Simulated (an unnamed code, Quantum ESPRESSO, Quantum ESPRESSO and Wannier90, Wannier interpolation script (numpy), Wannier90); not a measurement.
**ZrPt: intrinsic spin Hall effect**

How well does ZrPt turn a charge current into a spin current?

Method: PBE, plane waves, spinors with spin–orbit coupling; Wannier interpolation, in Quantum ESPRESSO and Wannier90.

## (1) Starting point

The structure is orthorhombic, space group Cmcm (No. 63). The conventional cell has a = 3.433 Å, b = 10.407 Å, c = 4.282 Å, α = 90.00°, β = 90.00°, γ = 90.00°. Zr has 7 Pt at 2.77 to 2.98 Å nearest. Nearest to Pt lie 7 Zr at 2.77 to 2.98 Å and 2 Pt at 2.88 Å. Farther neighbours are not listed.

The cell is taken from the Materials Project. The cell comes from a database of computed structures and need not be a phase that has been made.

## (2) SCF on spinors

A spin Hall current needs spin–orbit coupling here, so the states are spinors from the start. The run fixes the density and the energy scale for the windows of the Wannier step.

scf.in reads:

```
&control
  calculation = 'scf', prefix = 'w', outdir = './tmp', pseudo_dir = './pseudo'
/
&system
  ibrav = 0, nat = 4, ntyp = 2
  ecutwfc = 63
  occupations = 'smearing', smearing = 'fd', degauss = 0.003675
  nbnd = 107
  noncolin = .true., lspinorb = .true.
/
&electrons
  conv_thr = 1e-09, mixing_beta = 0.4, mixing_mode = 'plain', electron_maxstep = 100
/
CELL_PARAMETERS angstrom
 1.71666256 -5.20340752 0.00000000
 1.71666256 5.20340752 0.00000000
 0.00000000 0.00000000 4.28243150
ATOMIC_SPECIES
 Zr 1.0 Zr.upf
 Pt 1.0 Pt.upf
ATOMIC_POSITIONS crystal
 Zr 0.85874984 0.14125016 0.75000000
 Zr 0.14125016 0.85874984 0.25000000
 Pt 0.59226488 0.40773512 0.75000000
 Pt 0.40773512 0.59226488 0.25000000
K_POINTS automatic
 5 5 4 0 0 0
```

On the command line:

```console
OMP_NUM_THREADS=1 mpirun -n 4 pw.x -nk 4 -in scf.in > scf.out
```

Output:

```text
[excerpt: banner, timings and solver notes left out]
Program PWSCF v.7.5 starts
     bravais-lattice index     =            0
     lattice parameter (alat)  =      10.3543  a.u.
     unit-cell volume          =     516.2853 (a.u.)^3
     number of atoms/cell      =            4
     number of atomic types    =            2
     number of electrons       =        60.00
     number of Kohn-Sham states=          107
     kinetic-energy cutoff     =      63.0000  Ry
     charge density cutoff     =     252.0000  Ry
     scf convergence threshold =      1.0E-09
     mixing beta               =       0.4000
     number of iterations used =            8  plain     mixing
     Exchange-correlation= PBE
                           (   1   4   3   4   0   0   0)
     Non magnetic calculation with spin-orbit
     celldm(1)=  10.354316  celldm(2)=   0.000000  celldm(3)=   0.000000
     celldm(4)=   0.000000  celldm(5)=   0.000000  celldm(6)=   0.000000
     crystal axes: (cart. coord. in units of alat)
               a(1) = (   0.313301  -0.949654   0.000000 )
               a(2) = (   0.313301   0.949654   0.000000 )
               a(3) = (   0.000000   0.000000   0.781570 )
     reciprocal axes: (cart. coord. in units 2 pi/alat)
               b(1) = (  1.595907 -0.526508  0.000000 )
               b(2) = (  1.595907  0.526508 -0.000000 )
               b(3) = ( -0.000000  0.000000  1.279476 )
     PseudoPot. # 1 for Zr read from file:
     ./pseudo/Zr.upf
     Pseudo is Norm-conserving + core correction, Zval = 12.0
     Generated using ONCVPSP code by D. R. Hamann
     PseudoPot. # 2 for Pt read from file:
     ./pseudo/Pt.upf
     Pseudo is Norm-conserving + core correction, Zval = 18.0
     Generated using ONCVPSP code by D. R. Hamann
     atomic species   valence    mass     pseudopotential
     Zr               12.00     1.00000     Zr( 1.00)
     Pt               18.00     1.00000     Pt( 1.00)
      8 Sym. Ops., with inversion, found ( 4 have fractional translation)
   Cartesian axes
     site n.     atom                  positions (alat units)
         1        Zr     tau(   1) = (   0.3133014  -0.6813763   0.5861775  )
         2        Zr     tau(   2) = (   0.3133014   0.6813763   0.1953925  )
         3        Pt     tau(   3) = (   0.3133014  -0.1752394   0.5861775  )
         4        Pt     tau(   4) = (   0.3133014   0.1752394   0.1953925  )
     number of k points=    27  Fermi-Dirac smearing, width (Ry)=  0.0037
                       cart. coord. in units 2pi/alat
[... cut ...]
    16.9429  16.9429  17.6547  17.6547  18.8810  18.8810  19.3279  19.3279
    20.0613  20.0613  20.3422  20.3422  20.4918  20.4918  20.9459  20.9459
    21.0729  21.0729  21.8369  21.8369  22.3493  22.3493  23.3642  23.3642
    27.1914  27.1914  27.4613  27.4613  28.6313  28.6313  29.7636  29.7636
    30.4049  30.4049  30.8555  30.8555  31.3133  31.3133  32.1820  32.1820
    32.6123  32.6123  33.1272  33.1272  33.4896  33.4896  35.0470  35.0470
    35.5549  35.5549  36.0101
          k =-0.0000-0.4212-0.6397 (  4370 PWs)   bands (ev):
   -80.6233 -80.6233 -80.6233 -80.6233 -45.8958 -45.8958 -45.8958 -45.8958
   -31.2337 -31.2337 -31.2337 -31.2337 -30.8835 -30.8835 -30.8835 -30.8835
   -30.8430 -30.8430 -30.8430 -30.8430 -10.3377 -10.3377 -10.3377 -10.3377
    -8.6622  -8.6622  -8.6622  -8.6622  -8.4768  -8.4768  -8.4768  -8.4768
    12.6209  12.6209  12.6209  12.6209  13.3072  13.3072  13.3072  13.3072
    13.7356  13.7356  13.7356  13.7356  14.3092  14.3092  14.3092  14.3092
    14.7531  14.7531  14.7531  14.7531  15.4314  15.4314  15.4314  15.4314
    16.5501  16.5501  16.5501  16.5501  18.8748  18.8748  18.8748  18.8748
    19.5658  19.5658  19.5658  19.5658  20.1730  20.1730  20.1730  20.1730
    21.3069  21.3069  21.3069  21.3069  22.1194  22.1194  22.1194  22.1194
    28.6875  28.6875  28.6875  28.6875  29.9887  29.9887  29.9887  29.9887
    30.3976  30.3976  30.3976  30.3976  31.9747  31.9747  31.9747  31.9747
    33.0927  33.0927  33.0927  33.0927  34.1260  34.1260  34.1260  34.1260
    35.7794  35.7795  35.7795
     the Fermi energy is    18.1016 ev
!    total energy              =    -726.04271738 Ry
     estimated scf accuracy    <          2.4E-10 Ry
     smearing contrib. (-TS)   =      -0.00098568 Ry
     internal energy E=F+TS    =    -726.04173170 Ry
     The total energy is F=E-TS. E is the sum of the following terms:
     one-electron contribution =    -204.35377964 Ry
     hartree contribution      =     131.47162608 Ry
     xc contribution           =    -135.48019386 Ry
     ewald contribution        =    -517.67938427 Ry
     convergence has been achieved in  11 iterations
     XML data file, charge density, pseudopotentials, collected wavefunctions
     Called by init_run:
     Called by electrons:
     Called by c_bands:
     Called by *egterg:
     Called by h_psi:
                                        0.00s GPU  (     300 calls)
     General routines
     Parallel routines
=------------------------------------------------------------------------------=
   JOB DONE.
=------------------------------------------------------------------------------=
=------------------------------------------------------------------------------=
   JOB DONE.
=------------------------------------------------------------------------------=
```

It took 3.2 min on 4 MPI ranks of Arm Neoverse V2, shared host.

Numbers from this step:

* Fermi energy: 18.10 eV

The run, held to time reversal, converged; its Fermi energy lies at 18.10 eV on this program's zero.

## (3) States along a path

A path that lies mostly off the mesh serves as the test of the interpolation.

bands.in reads:

```
&control
  calculation = 'bands', prefix = 'w', outdir = './tmp', pseudo_dir = './pseudo', verbosity = 'low'
/
&system
  ibrav = 0, nat = 4, ntyp = 2
  ecutwfc = 63
  occupations = 'smearing', smearing = 'fd', degauss = 0.003675
  nbnd = 107
  noncolin = .true., lspinorb = .true.
/
&electrons
  conv_thr = 1e-09, mixing_beta = 0.4, mixing_mode = 'plain', electron_maxstep = 100, diago_full_acc = .true.
/
CELL_PARAMETERS angstrom
 1.71666256 -5.20340752 0.00000000
 1.71666256 5.20340752 0.00000000
 0.00000000 0.00000000 4.28243150
ATOMIC_SPECIES
 Zr 1.0 Zr.upf
 Pt 1.0 Pt.upf
ATOMIC_POSITIONS crystal
 Zr 0.85874984 0.14125016 0.75000000
 Zr 0.14125016 0.85874984 0.25000000
 Pt 0.59226488 0.40773512 0.75000000
 Pt 0.40773512 0.59226488 0.25000000
K_POINTS crystal_b
6
 0.00000000 0.00000000 0.00000000 10
 -0.50000000 0.50000000 0.00000000 10
 -0.27721035 0.72278965 0.00000000 10
 0.27721035 0.27721035 0.00000000 10
 0.00000000 0.00000000 0.00000000 10
 0.00000000 0.00000000 0.50000000 10
```

On the command line:

```console
OMP_NUM_THREADS=1 mpirun -n 4 pw.x -nk 4 -in bands.in > bands.out
```

Output:

```text
[excerpt: banner, timings and solver notes left out]
[banner, memory and clock lines left out]
     bravais-lattice index     =            0
     lattice parameter (alat)  =      10.3543  a.u.
     unit-cell volume          =     516.2853 (a.u.)^3
     number of atoms/cell      =            4
     number of atomic types    =            2
     number of electrons       =        60.00
     number of Kohn-Sham states=          107
     kinetic-energy cutoff     =      63.0000  Ry
     charge density cutoff     =     252.0000  Ry
     Exchange-correlation= PBE
[...]
17.2333  17.2333  17.2333  17.2333  18.8208  18.8208  18.8208  18.8208
    19.0187  19.0187  19.0187  19.0187  19.9426  19.9426  19.9426  19.9426
    21.2493  21.2493  21.2493  21.2493  23.6563  23.6563  23.6563  23.6563
    25.5051  25.5051  25.5051  25.5051  30.3457  30.3457  30.3457  30.3457
    31.7919  31.7919  31.7919  31.7919  33.0597  33.0597  33.0597  33.0597
    33.4766  33.4766  33.4766  33.4766  34.1854  34.1854  34.1854  34.1854
    35.1608  35.1608  35.1608
     XML data file, pseudopotentials, collected wavefunctions
                                        0.00s GPU  (     515 calls)
                                        0.00s GPU  (     515 calls)
```

Elapsed: 4.5 min, on 4 MPI ranks.

## (4) States on the Wannier mesh

This interface needs every point of a uniform mesh, without symmetry, and many empty states for the outer window.

nscf.in reads:

```
&control
  calculation = 'nscf', prefix = 'w', outdir = './tmp', pseudo_dir = './pseudo', verbosity = 'low'
/
&system
  ibrav = 0, nat = 4, ntyp = 2
  ecutwfc = 63
  occupations = 'smearing', smearing = 'fd', degauss = 0.003675
  nbnd = 178
  noncolin = .true., lspinorb = .true.
  nosym = .true., noinv = .true.
/
&electrons
  conv_thr = 1e-09, mixing_beta = 0.4, mixing_mode = 'plain', electron_maxstep = 100, diago_full_acc = .true.
/
CELL_PARAMETERS angstrom
 1.71666256 -5.20340752 0.00000000
 1.71666256 5.20340752 0.00000000
 0.00000000 0.00000000 4.28243150
ATOMIC_SPECIES
 Zr 1.0 Zr.upf
 Pt 1.0 Pt.upf
ATOMIC_POSITIONS crystal
 Zr 0.85874984 0.14125016 0.75000000
 Zr 0.14125016 0.85874984 0.25000000
 Pt 0.59226488 0.40773512 0.75000000
 Pt 0.40773512 0.59226488 0.25000000
K_POINTS crystal
48
 0.0000000000 0.0000000000 0.0000000000 0.02083333
 0.0000000000 0.0000000000 0.3333333333 0.02083333
 0.0000000000 0.0000000000 0.6666666667 0.02083333
 ... (the rest of the uniform mesh)
```

On the command line:

```console
OMP_NUM_THREADS=1 mpirun -n 4 pw.x -nk 4 -in nscf.in > nscf.out
```

Output:

```text
[excerpt: banner, timings and solver notes left out]
[banner, memory and clock lines left out]
     bravais-lattice index     =            0
     lattice parameter (alat)  =      10.3543  a.u.
     unit-cell volume          =     516.2853 (a.u.)^3
     number of atoms/cell      =            4
     number of atomic types    =            2
     number of electrons       =        60.00
     number of Kohn-Sham states=          178
     kinetic-energy cutoff     =      63.0000  Ry
     charge density cutoff     =     252.0000  Ry
[...]
47.9059  47.9059  48.4575  48.4575  48.9421  48.9421  49.1667  49.1667
    49.9233  49.9233  50.1095  50.1095  50.7982  50.7982  51.0054  51.0054
    51.8956  51.8956  52.2099  52.2099  52.7007  52.7007  53.2169  53.2169
    53.4129  53.4129  54.2077  54.2077  54.7585  54.7585  55.1584  55.1584
    56.1767  56.1767
     the Fermi energy is    18.0184 ev
     (compare with:    18.1016 eV, computed in scf)
     XML data file, pseudopotentials, collected wavefunctions
                                        0.00s GPU  (     579 calls)
                                        0.00s GPU  (     579 calls)
```

Run time: 9.5 min. Hardware: 4 MPI ranks.

## (5) The interface to Wannier90

Overlaps between neighbouring points give spreads and the position operator; the spin matrices serve the spin current.

pw2wan.in reads:

```
&inputpp
  outdir = './tmp', prefix = 'w', seedname = 'w'
  write_mmn = .true., write_amn = .true., write_spn = .true., spn_formatted = .true.
/
```

On the command line:

```console
OMP_NUM_THREADS=1 mpirun -n 4 pw2wannier90.x -in pw2wan.in > pw2wannier90.out
```

Output:

```text
[excerpt: banner, timings and solver notes left out]
[banner, memory and clock lines left out]
     Reading nscf_save data
     ./tmp/w.save/
     IMPORTANT: XC functional enforced from input :
     Exchange-correlation= PBE
                           (   1   4   3   4   0   0   0)
     Any further DFT definition will be discarded
     Please, verify this is what you really want
     Reading collected, re-writing distributed wavefunctions
      Spin CASE ( non-collinear )
  Wannier mode is: standalone
  -----------------
  *** Reading nnkp
  -----------------
[...]
0.313301   -0.681377    0.586177  1  1  1    1.000000
[... cut ...]
  *** Compute  A projections
  Number of local k points =       48
  AMN calculated
  ---------------
  *** Compute  M
  ---------------
  Number of local k points =       48
  MMN calculated
  ------------------
  *** Compute  Spin
  ------------------
  Number of local k points =       48
  SPIN calculated
  *** Orbital terms are not computed
  *** SHC terms are not computed
  ----------------
  *** Write bands
  ----------------
  *** Plot info is not printed
  *** Parity info is not printed
  ------------
  *** Stop pp
  ------------
     Internal routines:
     Internal routines:
```

It took 75 s on 4 MPI ranks; 5 min of CPU time.

## (6) A changed input

This run tests a mistake that is easy to make.

w.win reads:

```
num_wann = 72
num_bands = 146
exclude_bands = 1-32
dis_win_max = 54.63
dis_froz_max = 36.46
dis_num_iter = 40
dis_conv_tol = 1e-7
dis_mix_ratio = 0.8
num_iter = 0
conv_tol = 1e-6
conv_window = 4
num_print_cycles = 50
guiding_centres = true
spinors = true
spn_formatted = true
write_u_matrices = true
begin projections
f=0.858750,0.141250,0.750000:s;p;d
f=0.141250,0.858750,0.250000:s;p;d
f=0.592265,0.407735,0.750000:s;p;d
f=0.407735,0.592265,0.250000:s;p;d
end projections
begin unit_cell_cart
ang
 1.71666256 -5.20340752 0.00000000
 1.71666256 5.20340752 0.00000000
 0.00000000 0.00000000 4.28243150
end unit_cell_cart
begin atoms_frac
Zr 0.85874984 0.14125016 0.75000000
Zr 0.14125016 0.85874984 0.25000000
Pt 0.59226488 0.40773512 0.75000000
Pt 0.40773512 0.59226488 0.25000000
end atoms_frac
mp_grid = 4 4 3
begin kpoints
 0.0000000000 0.0000000000 0.0000000000
 0.0000000000 0.0000000000 0.3333333333
 0.0000000000 0.0000000000 0.6666666667
 ... (the rest of the uniform mesh)
end kpoints
```

On the command line:

```console
OMP_NUM_THREADS=1 wannier90.x w > wannier90_bad.out
```

Output:

```text
[excerpt: banners, tables of k-points and intermediate centres left out]
                                    SYSTEM
                                    ------
                              Lattice Vectors (Ang)
                    a_1     1.716663  -5.203408   0.000000
                    a_2     1.716663   5.203408   0.000000
                    a_3     0.000000   0.000000   4.282432
                   Unit Cell Volume:      76.50559  (Ang^3)
                        Reciprocal-Space Vectors (Ang^-1)
                    b_1     1.830058  -0.603757   0.000000
                    b_2     1.830058   0.603757  -0.000000
                    b_3    -0.000000   0.000000   1.467200
 *----------------------------------------------------------------------------*
 |   Site       Fractional Coordinate          Cartesian Coordinate (Ang)     |
 +----------------------------------------------------------------------------+
 | zr   1   0.85875   0.14125   0.75000   |    1.71666  -3.73344   3.21182    |
 | zr   2   0.14125   0.85875   0.25000   |    1.71666   3.73344   1.07061    |
 | pt   1   0.59226   0.40774   0.75000   |    1.71666  -0.96018   3.21182    |
 | pt   2   0.40774   0.59226   0.25000   |    1.71666   0.96018   1.07061    |
 *----------------------------------------------------------------------------*
[... cut ...]
 | Completeness relation is fully satisfied [Eq. (B1), PRB 56, 12847 (1997)]  |
 +----------------------------------------------------------------------------+
 |                  b_k Vectors (Ang^-1) and Weights (Ang^2)                  |
 |                  ----------------------------------------                  |
 |            No.         b_k(x)      b_k(y)      b_k(z)        w_b           |
 |            ---        --------------------------------     --------        |
 +----------------------------------------------------------------------------+
 |                           b_k Directions (Ang^-1)                          |
 |                           -----------------------                          |
 |            No.           x           y           z                         |
 |            ---        --------------------------------                     |
 +----------------------------------------------------------------------------+
 Starting a new Wannier90 calculation ...
 Reading overlaps from w.mmn
 Reading projections from w.amn
 *------------------------------- DISENTANGLE --------------------------------*
 +----------------------------------------------------------------------------+
 |                              Energy  Windows                               |
 |                              ---------------                               |
 |                   Outer:   10.11123  to   54.63000  (eV)                   |
 |                   Inner:   10.11123  to   36.46000  (eV)                   |
 +----------------------------------------------------------------------------+
 ERROR AT K-POINT    1 THERE ARE 80 BANDS INSIDE THE INNER WINDOW AND ONLY72 TARGET BANDS
BANDS: (eV)  10.11123   10.11123   12.32140   12.32140   12.55938   12.55938   12.72989   12.72989   12.75902   12.75902
  13.58094   13.58094   14.35160   14.35160   14.50031   14.50031   14.68484   14.68484   15.42812   15.42812
  15.54468   15.54468   16.01200   16.01200   17.44469   17.44469   19.13980   19.13980   19.17501   19.17501
  19.69270   19.69270   19.74799   19.74799   20.14163   20.14163   20.18125   20.18125   21.28662   21.28662
  21.79359   21.79359   21.90199   21.90199   22.71470   22.71470   24.89546   24.89546   25.95776   25.95776
  27.36293   27.36293   28.71962   28.71962   28.88199   28.88199   28.92969   28.92969   30.28339   30.28339
  31.96809   31.96809   32.18558   32.18558   33.01607   33.01607   33.72390   33.72390   34.76577   34.76577
  35.54210   35.54210   35.81177   35.81177   35.96733   35.96733   36.11500   36.11500   36.42168   36.42168
  36.98905   36.98905   37.52913   37.52913   38.41901   38.41901   38.76435   38.76435   40.49977   40.49977
  41.01060   41.01060   41.39057   41.39057   41.96186   41.96186   42.65177   42.65177   43.49177   43.49177
  44.59067   44.59067   45.41353   45.41353   45.47806   45.47806   47.28511   47.28511   47.50650   47.50650
  47.84726   47.84726   48.15770   48.15770   48.33933   48.33933   49.23751   49.23751   49.50984   49.50984
  49.65490   49.65490   49.91070   49.91070   50.23726   50.23726   51.03452   51.03452   53.29357   53.29357
  53.35066   53.35066   53.51672   53.51672   54.02356   54.02356   54.11936   54.11936   54.60762   54.60762
 Exiting.......
 dis_windows: More states in the frozen window than target WFs
 (rank: 0)
```

The program refused the input before any cycle.

The program's message: “dis_windows: More states in the frozen window than target WFs”

The fault put into the input: more frozen states than functions.

Every frozen state needs a function of its own, and at some k-point this window holds more states than there are functions. The top of the frozen window has to come down.

(Continued in part 2 of 3.)

[Logs and program files are shortened in this print: banners, set-up blocks, solver, clock and traceback lines can be left out without a mark of their own.]

[Logs are printed without paths, hosts, clocks, repeated set-up lines and the standing remarks that a program may print on its own settings, such as how far it seeks lower states.]

[Hosts, paths, dates, database ids (printed as entryN), source tags and the programs' standing remarks are cut or masked in the printed files.]

[Where a cell is said to come from a database of computed structures, the database is the Materials Project.]

[Lattice constants of own cells that a recipe calls measured were typed without a cited source.]
